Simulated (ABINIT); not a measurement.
## Ag3SI (Pm-3m): G0W0 on several meshes in ABINIT

Aim: the GW shift of Ag3SI (Pm-3m) against the k mesh.

Calculated with ABINIT 10.8.3; PBEsol and many-body steps on it, plane waves.

**1. Set-up**

It takes space group Pm-3m (No. 221, cubic). The conventional cell has a = 4.890 Å, b = 4.890 Å, c = 4.890 Å, α = 90.00°, β = 90.00°, γ = 90.00°. Nearest to Ag lie 2 S at 2.45 Å and 4 I at 3.46 Å and 8 Ag at 3.46 Å. Nearest to S lie 6 Ag at 2.45 Å. Nearest to I lie 12 Ag at 3.46 Å. Farther neighbours and most contacts between anions are not listed.

The cell and positions come from the Crystallography Open Database and are kept as given unless a step says otherwise. Spin-orbit coupling is left out unless a step names it.

**2. Empty states on the mesh, 2×2×2 mesh, 246 bands**

This step: ABINIT 10.8.3; DFT, PBEsol, plane waves, norm-conserving pseudopotentials.

The sums over transitions need many empty states on a uniform mesh; this step solves for them.

run.abi

```
acell 3*1.0 Angstrom
rprim 
  4.890000000000 0.000000000000 0.000000000000
  0.000000000000 4.890000000000 0.000000000000
  0.000000000000 0.000000000000 4.890000000000
ntypat 3
znucl 47 16 53
natom 5
typat 1 1 1 2 3
xred 
  0.500000000000 0.500000000000 0.000000000000
  0.000000000000 0.500000000000 0.500000000000
  0.500000000000 0.000000000000 0.500000000000
  0.500000000000 0.500000000000 0.500000000000
  0.000000000000 0.000000000000 0.000000000000
pp_dirpath "pseudos"
pseudos "Ag.upf, S.upf, I.upf"
ecut 37
ngkpt 2 2 2
nshiftk 1
shiftk 0 0 0
kptopt 1
chksymbreak 0
iscf -2
irdden 1
istwfk *1
nband 246
nbdbuf 22
tolwfr 1e-09
nstep 60
prtvol 0
indata_prefix "in"
outdata_prefix "out"
tmpdata_prefix "tmp"
```

Command:

```sh
> OMP_NUM_THREADS=1 mpirun -n 4 abinit run.abi > log
```

Numbers of over 12 decimals in the logs are rounded to 6 here.

What it wrote:

```text
.Version 10.8.3 of ABINIT. v10.8.2 released Aug 2026.

 Symmetries : space group Pm -3 m (#221); Bravais cP (primitive cubic)
[... echo of the input left out ...]
== DATASET  1 ==================================================================
-   mpi_nproc: 4, omp_nthreads: 1 (-1 if OMP is not activated)

--- !DatasetInfo
iteration_state: {dtset: 1, }
dimensions: {natom: 5, nkpt: 4, mband: 246, nsppol: 1, nspinor: 1, nspden: 1, mpw: 8480, }
cutoff_energies: {ecut:  37.0, pawecutdg:  -1.0, }
[...]
2.86678    2.87467    2.87467    2.91904    2.95261    2.95261    2.95261    2.96582
   2.96582    2.96582    2.98734    2.98735    2.98736    2.99350    2.99350    2.99352
   3.02311    3.02317    3.02333    3.05932    3.06008    3.06025
 prteigrs : prtvol=0 or 1, do not print more k-points.

== END DATASET(S) ==============================================================
================================================================================

 -outvars: echo values of variables after computation  --------
            nband         246
             nkpt           4
          spgroup         221
 [... the other variables as echoed above ...]

 Calculation completed.
```

Wall time 3.5 min (4 MPI ranks of Intel Xeon Platinum 8175M at 2.50GHz (Skylake/Cascade Lake), shared host); peak memory 0.58 GiB.

This step gave:

| Item | Value |
| --- | --- |
| gap | 0.6743 eV |
| k of the valence top | 0.5, 0.5, 0 |
| k of the conduction bottom | 0, 0, 0 |
| least direct gap | 0.9045 eV |
| k points computed | 4 |
| lowest point of the top converged band, above the valence top | 72.2383 eV |

On this mesh the gap is 0.674 eV.

The density comes from a self-consistent run that is not shown.

**3. Screening, 2×2×2 mesh, 112 bands, screening to 114.3 eV**

The RPA dielectric matrix is built and inverted for each q.

This step: RPA screening on PBEsol, plane waves, norm-conserving pseudopotentials.

run.abi: that of step 2 with these lines changed.

```diff
@@ -23,10 +23,11 @@
 chksymbreak 0
-iscf -2
-irdden 1
 istwfk *1
-nband 246
-nbdbuf 22
-tolwfr 1e-09
-nstep 60
-prtvol 0
+occopt 1
+irdwfk 1
+optdriver 3
+nband 112
+ecuteps 4.2
+inclvkb 2
+awtr 1
+symchi 1
 indata_prefix "in"
```

What it wrote:

```text
.Version 10.8.3 of ABINIT. v10.8.2 released Aug 2026.

 Symmetries : space group Pm -3 m (#221); Bravais cP (primitive cubic)
[... echo of the input left out ...]
== DATASET  1 ==================================================================
-   mpi_nproc: 4, omp_nthreads: 1 (-1 if OMP is not activated)

--- !DatasetInfo
iteration_state: {dtset: 1, }
dimensions: {natom: 5, nkpt: 4, mband: 112, nsppol: 1, nspinor: 1, nspden: 1, mpw: 8480, }
cutoff_energies: {ecut:  37.0, pawecutdg:  -1.0, }
electrons: {nelect:   7.00000000E+01, charge:   0.00000000E+00, occopt:   1.00000000E+00, tsmear:   1.00000000E-02, }

 SCREENING: Calculation of the susceptibility and dielectric matrices

 Based on a program developped by R.W. Godby, V. Olevano, G. Onida, and L. Reining.
 Incorporated in ABINIT by V. Olevano, G.-M. Rignanese, and M. Torrent.
.Using double precision arithmetic ; gwpc =  8

[... cell and pseudopotentials left out ...]
--------------------------------------------------------------------------------

 ==== K-mesh for the wavefunctions ====
 Number of points in the irreducible wedge :     4
[... list of points left out ...]
 Together with 48 symmetry operations and time-reversal symmetry
 yields     8 points in the full Brillouin Zone.

 ==== Q-mesh for the screening function ====
 Number of points in the irreducible wedge :     4
[... list of points left out ...]
 Together with 48 symmetry operations and time-reversal symmetry
 yields     8 points in the full Brillouin Zone.

 setmesh: FFT mesh size selected  =    36x   36x   36
          total number of points  =        46656

 vcoul_init : cutoff-mode = AUXILIARY_FUNCTION
 q-points for optical limit:   1
     1)      0.000010    0.000020    0.000030

- screening: taking advantage of time-reversal symmetry
- Maximum band index for partially occupied states nbvw = 35
- Remaining bands to be divided among processors   nbcw = 77
- Number of bands treated by each node ~19

 Number of electrons calculated from density =   70.0000; Expected =   70.0000
 average of density, n =  0.088710
 r_s =    1.3910
 omega_plasma =   28.7305 [eV]

 calculating chi0 at frequencies [eV] :
  1    0.000000E+00    0.000000E+00
  2    0.000000E+00    2.873049E+01

--------------------------------------------------------------------------------
  q-point number  1        q = ( 0.000000, 0.000000, 0.000000) [r.l.u.]
--------------------------------------------------------------------------------
[... chi0 elements left out ...]
 For q-point:  0.000010 0.000020 0.000030
  dielectric constant =  22.4745
  dielectric constant without local fields =  24.0679

  Average fulfillment of the sum rule on Im[epsilon] for q-point    1 :     38.99  [%]
[... wings left out ...]
  q-point number  2        q = ( 0.500000, 0.000000, 0.000000) [r.l.u.]
--------------------------------------------------------------------------------
[... chi0 elements left out ...]
  Average fulfillment of the sum rule on Im[epsilon] for q-point    2 :     46.02  [%]

 [... 2 further q-points ...]
```

Run time: 60 s. Hardware: 4 MPI ranks; peak memory 1.2 GiB; 4 min of CPU time.

This step gave:

| Item | Value |
| --- | --- |
| ε∞ with local fields, on this mesh, along the program's q direction | 22.47 |
| the same without local fields | 24.07 |
| plasma frequency | 28.73 eV |
| plane waves in the screening matrix | 341 |

Local fields lower ε∞ by 7 %. On a Γ-centred mesh this coarse the value itself is usually too large, while a short band sum pulls it down.

**4. 2×2×2**

The self-energy is evaluated for the states that the input lists, and the levels follow from it, in one-shot runs by the linearised quasiparticle equation.

This step: G0W0 on PBEsol, plane waves, norm-conserving pseudopotentials.

run.abi: that of step 3 with these lines changed.

```diff
@@ -26,8 +26,17 @@
 irdwfk 1
-optdriver 3
+optdriver 4
 nband 112
+gwcalctyp 0
+ecutsigx 37
+symsigma 1
+nkptgw 2
+kptgw 
+  0.5000000000 0.5000000000 0.0000000000
+  0.0000000000 0.0000000000 0.0000000000
+bdgw 
+  34 37
+  33 38
 ecuteps 4.2
-inclvkb 2
-awtr 1
-symchi 1
+irdscr 1
+ppmodel 1
 indata_prefix "in"
```

What it wrote:

```text
.Version 10.8.3 of ABINIT. v10.8.2 released Aug 2026.

 Symmetries : space group Pm -3 m (#221); Bravais cP (primitive cubic)
[... echo of the input left out ...]
== DATASET  1 ==================================================================
-   mpi_nproc: 4, omp_nthreads: 1 (-1 if OMP is not activated)

--- !DatasetInfo
iteration_state: {dtset: 1, }
dimensions: {natom: 5, nkpt: 4, mband: 112, nsppol: 1, nspinor: 1, nspden: 1, mpw: 8480, }
cutoff_energies: {ecut:  37.0, pawecutdg:  -1.0, }
electrons: {nelect:   7.00000000E+01, charge:   0.00000000E+00, occopt:   1.00000000E+00, tsmear:   1.00000000E-02, }

 SIGMA: Calculation of the GW corrections

 Based on a program developped by R.W. Godby, V. Olevano, G. Onida, and L. Reining.
 Incorporated in ABINIT by V. Olevano, G.-M. Rignanese, and M. Torrent.
.Using double precision arithmetic ; gwpc =  8

[... cell and pseudopotentials left out ...]
--------------------------------------------------------------------------------

 ==== K-mesh for the wavefunctions ====
 Number of points in the irreducible wedge :     4
[... list of points left out ...]
 Together with 48 symmetry operations and time-reversal symmetry
 yields     8 points in the full Brillouin Zone.

 ==== Q-mesh for screening function ====
 Number of points in the irreducible wedge :     4
[... list of points left out ...]
 Together with 48 symmetry operations and time-reversal symmetry
 yields     8 points in the full Brillouin Zone.

 vcoul_init : cutoff-mode = AUXILIARY_FUNCTION
 q-points for optical limit:   1
     1)      0.000010    0.000020    0.000030
 setmesh: FFT mesh size selected  =    54x   54x   54
          total number of points  =       157464

 Number of electrons calculated from density =   70.0000; Expected =   70.0000
 average of density, n =  0.088710
 r_s =    1.3910
 omega_plasma =   28.7305 [eV]

 === KS Band Gaps ===
  >>>> For spin  1
   Minimum direct gap =   0.9045 [eV], located at k-point      :   0.5000  0.5000  0.0000
   Fundamental gap    =   0.6742 [eV], Top of valence bands at :   0.5000  0.5000  0.0000
                                       Bottom of conduction at :   0.0000  0.0000  0.0000
 SIGMA fundamental parameters:
 PLASMON POLE MODEL  1
 number of plane-waves for SigmaX                 8409
 number of plane-waves for SigmaC and W            341
 number of plane-waves for wavefunctions          8409
 number of bands                                   112
 number of independent spin polarizations            1
 number of spinorial components                      1
 number of k-points in IBZ                           4
 number of q-points in IBZ                           4
 number of symmetry operations                      48
 number of k-points in BZ                            8
 number of q-points in BZ                            8
 number of frequencies for dSigma/dE                 9
 frequency step for dSigma/dE [eV]                0.25
 number of omega for Sigma on real axis              0
 max omega for Sigma on real axis  [eV]           0.00
 zcut for avoiding poles [eV]                     0.10

 EPSILON^-1 parameters (SCR file):
 dimension of the eps^-1 matrix on file            341
 dimension of the eps^-1 matrix used               341
 number of plane-waves for wavefunctions          8409
 number of bands                                   112
 number of q-points in IBZ                           4
 number of frequencies                               2
 number of real frequencies                          1
 number of imag frequencies                          1

 matrix elements of self-energy operator (all in [eV])

 Perturbative Calculation

--- !SelfEnergy_ee
iteration_state: {dtset: 1, }
kpoint     : [   0.500,    0.500,    0.000, ]
spin       : 1
KS_gap     :    0.904
QP_gap     :    1.599
Delta_QP_KS:    0.694
data: !SigmaeeData |
     Band     E0 <VxcDFT>   SigX SigC(E0)      Z dSigC/dE  Sig(E)    E-E0       E
       34   5.745 -17.398 -20.387   3.080   0.790  -0.265 -17.326   0.072   5.817
       35   5.745 -17.398 -20.387   3.080   0.790  -0.265 -17.326   0.072   5.817
       36   6.650 -11.398  -6.791  -3.661   0.810  -0.235 -10.632   0.766   7.416
       37   7.605  -9.347  -5.307  -3.480   0.818  -0.222  -8.889   0.459   8.064

--- !SelfEnergy_ee
iteration_state: {dtset: 1, }
kpoint     : [   0.000,    0.000,    0.000, ]
spin       : 1
KS_gap     :    2.364
QP_gap     :    3.291
Delta_QP_KS:    0.927
data: !SigmaeeData |
     Band     E0 <VxcDFT>   SigX SigC(E0)      Z dSigC/dE  Sig(E)    E-E0       E
       33   4.056 -11.567 -14.342   2.582   0.791  -0.265 -11.719  -0.152   3.903
       34   4.056 -11.567 -14.342   2.582   0.791  -0.265 -11.719  -0.152   3.903
       35   4.056 -11.567 -14.342   2.582   0.791  -0.265 -11.719  -0.152   3.903
       36   6.419 -15.054 -11.264  -2.822   0.800  -0.250 -14.279   0.775   7.194
       37   7.703 -12.962  -8.540  -3.428   0.809  -0.236 -12.157   0.805   8.508
       38   7.703 -12.962  -8.540  -3.428   0.809  -0.236 -12.157   0.805   8.508

== END DATASET(S) ==============================================================
================================================================================

 -outvars: echo values of variables after computation  --------
           etotal      0.0000000000E+00
            nband         112
             nkpt           4
          spgroup         221
 [... the other variables as echoed above ...]

 Calculation completed.
```

Elapsed: 24 s, on 4 MPI ranks; peak memory 1.2 GiB.

This step gave:

```yaml
g0w0_gap_on_the_points_computed: 1.377 eV
starting_gap_on_the_mesh: 0.6743 eV
k_of_the_valence_top: 0.5, 0.5, 0
k_of_the_conduction_bottom: 0, 0, 0
z_at_the_valence_top: 0.79
z_at_the_conduction_bottom: 0.8
least_direct_g0w0_gap_on_the_computed_points: 1.599 eV
```

The gap on the mesh goes from 0.67 eV to 1.38 eV, a correction of +0.70 eV.

**5. Empty states on the mesh, 4×4×4 mesh, 122 bands**

This step: DFT, PBEsol, plane waves, norm-conserving pseudopotentials.

run.abi: that of step 4 with these lines changed.

```diff
@@ -18,3 +18,3 @@
 ecut 37
-ngkpt 2 2 2
+ngkpt 4 4 4
 nshiftk 1
@@ -23,20 +23,10 @@
 chksymbreak 0
+iscf -2
+irdden 1
 istwfk *1
-occopt 1
-irdwfk 1
-optdriver 4
-nband 112
-gwcalctyp 0
-ecutsigx 37
-symsigma 1
-nkptgw 2
-kptgw 
-  0.5000000000 0.5000000000 0.0000000000
-  0.0000000000 0.0000000000 0.0000000000
-bdgw 
-  34 37
-  33 38
-ecuteps 4.2
-irdscr 1
-ppmodel 1
+nband 122
+nbdbuf 10
+tolwfr 1e-09
+nstep 60
+prtvol 0
 indata_prefix "in"
```

What it wrote:

```text
.Version 10.8.3 of ABINIT. v10.8.2 released Aug 2026.

 Symmetries : space group Pm -3 m (#221); Bravais cP (primitive cubic)
[... echo of the input left out ...]
== DATASET  1 ==================================================================
-   mpi_nproc: 4, omp_nthreads: 1 (-1 if OMP is not activated)

--- !DatasetInfo
iteration_state: {dtset: 1, }
dimensions: {natom: 5, nkpt: 10, mband: 122, nsppol: 1, nspinor: 1, nspden: 1, mpw: 8496, }
cutoff_energies: {ecut:  37.0, pawecutdg:  -1.0, }
[...]
1.51850    1.52169    1.52169    1.52169    1.55775    1.55775    1.55775    1.67168
   1.67168    1.67168    1.67940    1.67940    1.67940    1.77004    1.79563    1.79614
   1.82591    1.82621
 prteigrs : prtvol=0 or 1, do not print more k-points.

== END DATASET(S) ==============================================================
================================================================================

 -outvars: echo values of variables after computation  --------
            nband         122
             nkpt          10
          spgroup         221
 [... the other variables as echoed above ...]

 Calculation completed.
```

Elapsed: 3.7 min, on 4 MPI ranks; peak memory 0.54 GiB; 15 min of CPU time.

This step gave:

```yaml
gap: 0.6743 eV
k_of_the_valence_top: 0.5, 0.5, 0
k_of_the_conduction_bottom: 0, 0, 0
least_direct_gap: 0.9045 eV
k_points_computed: 10
lowest_point_of_the_top_converged_band_above_the_valence_top: 37.00 eV
```

On this mesh the gap is 0.674 eV.

**6. Screening, 4×4×4 mesh, 112 bands, screening to 114.3 eV**

This step: RPA screening on PBEsol, plane waves, norm-conserving pseudopotentials.

run.abi: that of step 5 with these lines changed.

```diff
@@ -23,10 +23,11 @@
 chksymbreak 0
-iscf -2
-irdden 1
 istwfk *1
-nband 122
-nbdbuf 10
-tolwfr 1e-09
-nstep 60
-prtvol 0
+occopt 1
+irdwfk 1
+optdriver 3
+nband 112
+ecuteps 4.2
+inclvkb 2
+awtr 1
+symchi 1
 indata_prefix "in"
```

What it wrote:

```text
.Version 10.8.3 of ABINIT. v10.8.2 released Aug 2026.

 Symmetries : space group Pm -3 m (#221); Bravais cP (primitive cubic)
[... echo of the input left out ...]
== DATASET  1 ==================================================================
-   mpi_nproc: 4, omp_nthreads: 1 (-1 if OMP is not activated)

--- !DatasetInfo
iteration_state: {dtset: 1, }
dimensions: {natom: 5, nkpt: 10, mband: 112, nsppol: 1, nspinor: 1, nspden: 1, mpw: 8496, }
cutoff_energies: {ecut:  37.0, pawecutdg:  -1.0, }
electrons: {nelect:   7.00000000E+01, charge:   0.00000000E+00, occopt:   1.00000000E+00, tsmear:   1.00000000E-02, }

 SCREENING: Calculation of the susceptibility and dielectric matrices

 Based on a program developped by R.W. Godby, V. Olevano, G. Onida, and L. Reining.
 Incorporated in ABINIT by V. Olevano, G.-M. Rignanese, and M. Torrent.
.Using double precision arithmetic ; gwpc =  8

[... cell and pseudopotentials left out ...]
--------------------------------------------------------------------------------

 ==== K-mesh for the wavefunctions ====
 Number of points in the irreducible wedge :    10
[... list of points left out ...]
 Together with 48 symmetry operations and time-reversal symmetry
 yields    64 points in the full Brillouin Zone.

 ==== Q-mesh for the screening function ====
 Number of points in the irreducible wedge :    10
[... list of points left out ...]
 Together with 48 symmetry operations and time-reversal symmetry
 yields    64 points in the full Brillouin Zone.

 setmesh: FFT mesh size selected  =    36x   36x   36
          total number of points  =        46656

 vcoul_init : cutoff-mode = AUXILIARY_FUNCTION
 q-points for optical limit:   1
     1)      0.000010    0.000020    0.000030

- screening: taking advantage of time-reversal symmetry
- Maximum band index for partially occupied states nbvw = 35
- Remaining bands to be divided among processors   nbcw = 77
- Number of bands treated by each node ~19

 Number of electrons calculated from density =   70.0000; Expected =   70.0000
 average of density, n =  0.088710
 r_s =    1.3910
 omega_plasma =   28.7305 [eV]

 calculating chi0 at frequencies [eV] :
  1    0.000000E+00    0.000000E+00
  2    0.000000E+00    2.873049E+01

--------------------------------------------------------------------------------
  q-point number  1        q = ( 0.000000, 0.000000, 0.000000) [r.l.u.]
--------------------------------------------------------------------------------
[... chi0 elements left out ...]
 For q-point:  0.000010 0.000020 0.000030
  dielectric constant =   9.3672
  dielectric constant without local fields =  10.1020

  Average fulfillment of the sum rule on Im[epsilon] for q-point    1 :     38.94  [%]
[... wings left out ...]
  q-point number  2        q = ( 0.250000, 0.000000, 0.000000) [r.l.u.]
--------------------------------------------------------------------------------
[... chi0 elements left out ...]
  Average fulfillment of the sum rule on Im[epsilon] for q-point    2 :     50.94  [%]

 [... 8 further q-points ...]
```

The job ended after 5.9 min (4 MPI ranks; peak memory 2.4 GiB).

This step gave:

```
ε∞ with local fields, on this mesh, along the program's q direction : 9.367
the same without local fields                                       : 10.10
plasma frequency                                                    : 28.73 eV
plane waves in the screening matrix                                 : 341
```

[end of part 1 of 2]

[Paths, hosts, dates, memory and timing lines, banners, echoed tables and standing remarks are left out of the program output.]

[Logs are printed without paths, hosts, clocks, repeated set-up lines and the standing remarks that a program may print on its own settings, such as how far it seeks lower states.]

[Runs of the session that timed out or met a known fault of the program may be left out.]

[Hosts, paths, dates, database ids (printed as entryN), source tags and the programs' standing remarks are cut or masked in the printed files.]

[G0W0 gaps are taken among the corrected bands and points alone; a level outside them can change the order at an edge.]

[Where the unnamed code stands beside ABINIT at settings called matched, ABINIT's density can come from a denser mesh and the files from another edition; pairs whose starting gaps differed by over 0.03 eV were left out, so agreement reads better than it is.]
